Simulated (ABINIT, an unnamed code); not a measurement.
# Excitons of Ca2FeH6 (Fm-3m): kernels and approximations, part 3 of 3

Wanted: excitons and ε₂ of Ca2FeH6 (Fm-3m), with cost.

ABINIT 10.8.3.22 (patched build) and the unnamed code; LDA and many-body steps on it, plane waves. Known limits of the many-body steps: not at the basis limit; no spin polarisation; d states lean on the start; coarse k mesh; bindings not settled in the k mesh.

So far. Step 9 (Dielectric constant by perturbation theory): The field response gives a mean ε∞ of 4.99, which the model screening below takes as its input. Step 11 (Empty states on the mesh, 4×4×4 mesh, 42 bands): On this mesh the gap is 1.248 eV.

## 12. Denser, shifted k mesh (4×4×4)

This step: Bethe-Salpeter equation on LDA with a scissors shift, plane waves, norm-conserving pseudopotentials.

Input file run.abi:

```
acell 3*1.0 Angstrom
rprim 
  0.000000000000 3.496077550000 3.496077550000
  3.496077550000 0.000000000000 3.496077550000
  3.496077550000 3.496077550000 0.000000000000
ntypat 3
znucl 20 26 1
natom 9
typat 1 1 2 3 3 3 3 3 3
xred 
  0.250000000000 0.250000000000 0.250000000000
  0.750000000000 0.750000000000 0.750000000000
  0.000000000000 0.000000000000 0.000000000000
  0.771967350000 0.228032650000 0.228032650000
  0.228032650000 0.771967350000 0.771967350000
  0.228032650000 0.771967350000 0.228032650000
  0.771967350000 0.228032650000 0.771967350000
  0.228032650000 0.228032650000 0.771967350000
  0.771967350000 0.771967350000 0.228032650000
pp_dirpath "pseudos"
pseudos "Ca.upf, Fe.upf, H.upf"
ecut 39
ngkpt 4 4 4
nshiftk 1
shiftk 0.11 0.21 0.31
kptopt 3
chksymbreak 0
istwfk *1
occopt 1
irdwfk 1
optdriver 99
bs_calctype 1
mbpt_sciss 1.151 eV
bs_loband 14
nband 31
bs_exchange_term 1
bs_coulomb_term 21
bs_coupling 0
bs_algorithm 2
bs_freq_mesh 0 8 0.05 eV
zcut 0.15 eV
ecuteps 3
ecutwfn 19.5
inclvkb 2
mdf_epsinf 4.99
irdden 1
bs_haydock_niter 300
bs_haydock_tol -0.02 0
indata_prefix "in"
outdata_prefix "out"
tmpdata_prefix "tmp"
```

Launch:

```
> abinit run.abi > log
```

Numbers of over 12 decimals in the logs are rounded to 6 here.

Log:

```text
.Version 10.8.3.22 of ABINIT. v10.8.2 released Aug 2026.

 Symmetries : space group Fm -3 m (#225); Bravais cF (face-center cubic)
[... echo of the input left out ...]
== DATASET  1 ==================================================================
-   mpi_nproc: 1, omp_nthreads: -1 (-1 if OMP is not activated)

--- !DatasetInfo
iteration_state: {dtset: 1, }
dimensions: {natom: 9, nkpt: 64, mband: 31, nsppol: 1, nspinor: 1, nspden: 1, mpw: 2384, }
cutoff_energies: {ecut:  19.5, pawecutdg:  -1.0, }
[...]
0.0500   4.5494   0.0025   3.8931   0.0012   4.3862   0.0020
   0.1000   4.5506   0.0050   3.8937   0.0023   4.3872   0.0039
[...]
0.4000   4.5758   0.0206   3.9054   0.0094   4.4066   0.0158
   0.4500   4.5830   0.0233   3.9087   0.0107   4.4121   0.0178

== END DATASET(S) ==============================================================
================================================================================

 -outvars: echo values of variables after computation  --------
           etotal      0.0000000000E+00
            nband          31
             nkpt          64
          spgroup         225
 [... the other variables as echoed above ...]

 Calculation completed.
```

This step gave:

```
direct gap of the transition levels : 2.406 eV
transitions in the window           : 5120
Coulomb term of one mesh cell       : 0.4656 eV
```

Mean over the three Cartesian directions of q; broadening 0.15 eV; transition window only. Limits: finite bands, cutoff and mesh; no spin polarisation; d states lean on the start; exciton not shown settled in the k mesh. ε₂ against photon energy; read off at these points:

```csv
photon energy (eV),BSE,no electron-hole interaction,"Kohn-Sham, no shift"
0.00,0,0,0
0.20,0.00783,0.0047,0.0101
0.40,0.0158,0.0094,0.0206
0.60,0.0242,0.0144,0.0321
0.80,0.0333,0.0196,0.0454
1.00,0.0435,0.0252,0.062
1.20,0.0553,0.0314,0.0856
1.40,0.0694,0.0383,0.124
1.60,0.0873,0.0463,0.212
1.80,0.112,0.0559,0.382
2.00,0.151,0.0678,0.509
2.20,0.225,0.0840,0.560
2.40,0.392,0.109,0.564
2.60,0.608,0.154,0.824
2.80,0.851,0.258,1.54
3.00,1.05,0.433,1.48
3.20,1.65,0.546,1.21
3.35,2.07,0.571,1.49
3.40,1.97,0.570,1.66
3.60,1.43,0.591,2.52
3.80,1.33,0.981,4.38
4.00,1.90,1.69,4.38
4.20,3.23,1.35,3.99
4.40,6.40,1.27,4.68
4.60,6.91,1.86,5.85
4.80,6.84,2.87,7.48
5.00,8.46,4.66,8.06
5.10,9.26,4.56,8.73
5.20,8.91,4.22,8.97
5.40,7.60,4.07,6.73
5.60,6.59,4.95,5.00
5.80,5.79,6.16,4.63
6.00,5.12,7.69,3.98
6.20,5.07,8.41,3.88
6.35,4.84,8.98,4.02
6.40,4.79,8.71,4.16
6.60,4.13,6.16,4.97
6.80,4.05,4.82,5.25
7.00,4.74,4.54,5.34
7.20,6.21,3.88,4.87
7.25,6.48,3.85,4.58
7.40,5.63,3.90,4.56
7.60,5.14,4.31,5.73
7.65,5.19,4.46,5.96
7.80,4.61,5.24,5.46
```

## 13. The runs together

```
                                   run   mesh  transitions  broadening (eV)  direct gap (eV)  lowest state (eV)  binding (eV)  mesh cell's term (eV)  tallest peak (eV)  height
                              excitons  2×2×2          576             0.15            2.366              1.194         1.172                  0.919               5.20    12.9
            triplet (no exchange term)  2×2×2          240             0.15            2.366              1.208         1.158                  0.919                  -       -
                   beyond Tamm-Dancoff  2×2×2          240             0.15            2.366              1.220         1.146                  0.919               5.25    12.1
RPA with local fields (no direct term)  2×2×2          576             0.15            2.366                  -             -                      -               6.15    9.91
                       model screening  2×2×2          576             0.15            2.366                  -             -                  0.931               5.20    12.8
        denser, shifted k mesh (4×4×4)  4×4×4         5120             0.15            2.406                  -             -                  0.466               5.10    9.26
```

## 14. Summary of results

- excitons: lowest state 1.194 eV (not settled in the k mesh)
- triplet (no exchange term): lowest state 1.208 eV (not settled in the k mesh)
- beyond Tamm-Dancoff: lowest state 1.220 eV (not settled in the k mesh)
- RPA with local fields (no direct term): tallest peak 6.2 eV
- model screening: tallest peak 5.2 eV
- denser, shifted k mesh (4×4×4): tallest peak 5.1 eV

In words: On the 2×2×2 mesh the lowest exciton lies at 1.194 eV, 1.172 eV below the direct gap; one cell of the mesh carries a screened Coulomb term of 0.92 eV, so this binding is not shown settled. Triplet (no exchange term), against «excitons (2×2×2)»: the lowest state moves by +0.014 eV (keys changed: bs_loband, nband, bs_exchange_term and bs_freq_mesh). Triplets are dark. Beyond Tamm-Dancoff, against «excitons (2×2×2)»: the lowest state moves by +0.026 eV (keys changed: bs_loband, nband, bs_coupling and bs_freq_mesh). RPA with local fields (no direct term), against «excitons (2×2×2)»: the tallest peak goes from 5.20 eV to 6.15 eV (keys changed: bs_coulomb_term, bs_algorithm, bs_haydock_niter and bs_haydock_tol). Model screening, against «excitons (2×2×2)»: the tallest peak stays (keys changed: bs_coulomb_term, bs_algorithm, irdscr, mdf_epsinf, irdden, bs_haydock_niter and bs_haydock_tol). Denser, shifted k mesh (4×4×4), against «model screening (2×2×2)»: the tallest peak goes from 5.20 eV to 5.10 eV (keys changed: ngkpt, shiftk, kptopt, nband, ecuteps and the band window). For «beyond Tamm-Dancoff» the program prints the energy to 0.01 eV alone, so further digits and smaller shifts mean nothing. A rigid shift treats all transitions alike. In the G0W0 table the openings from the upper filled bands to the empty bands at the same k run from +1.15 to +1.53 eV (median +1.53), where the shift is +1.15 eV, so peaks stand off by such differences. Lines within a few meV of each other can be one level split by numerical noise, or distinct levels. Screening is static and electronic alone, and only transitions inside the band window count. The 2×2×2 mesh is coarse for this cell, which bears on the long-range parts of exchange and screening. The runs have no spin polarisation. For a closed low-spin shell that is the natural state; where a d or f shell is open it is a constraint, and the gap is then not the crystal's own. With d states at the gap, one-shot GW leans hard on its start.

[Paths, hosts, dates, memory and timing lines, banners, echoed tables and standing remarks are left out of the program output.]

[Logs are printed without paths, hosts, clocks, repeated set-up lines and the standing remarks that a program may print on its own settings, such as how far it seeks lower states.]

[Runs of the session that timed out or met a known fault of the program may be left out.]

[Hosts, paths, dates, database ids (printed as entryN), source tags and the programs' standing remarks are cut or masked in the printed files.]

[G0W0 gaps are taken among the corrected bands and points alone; a level outside them can change the order at an edge.]

[Where the unnamed code stands beside ABINIT at settings called matched, ABINIT's density can come from a denser mesh and the files from another edition; pairs whose starting gaps differed by over 0.03 eV were left out, so agreement reads better than it is.]
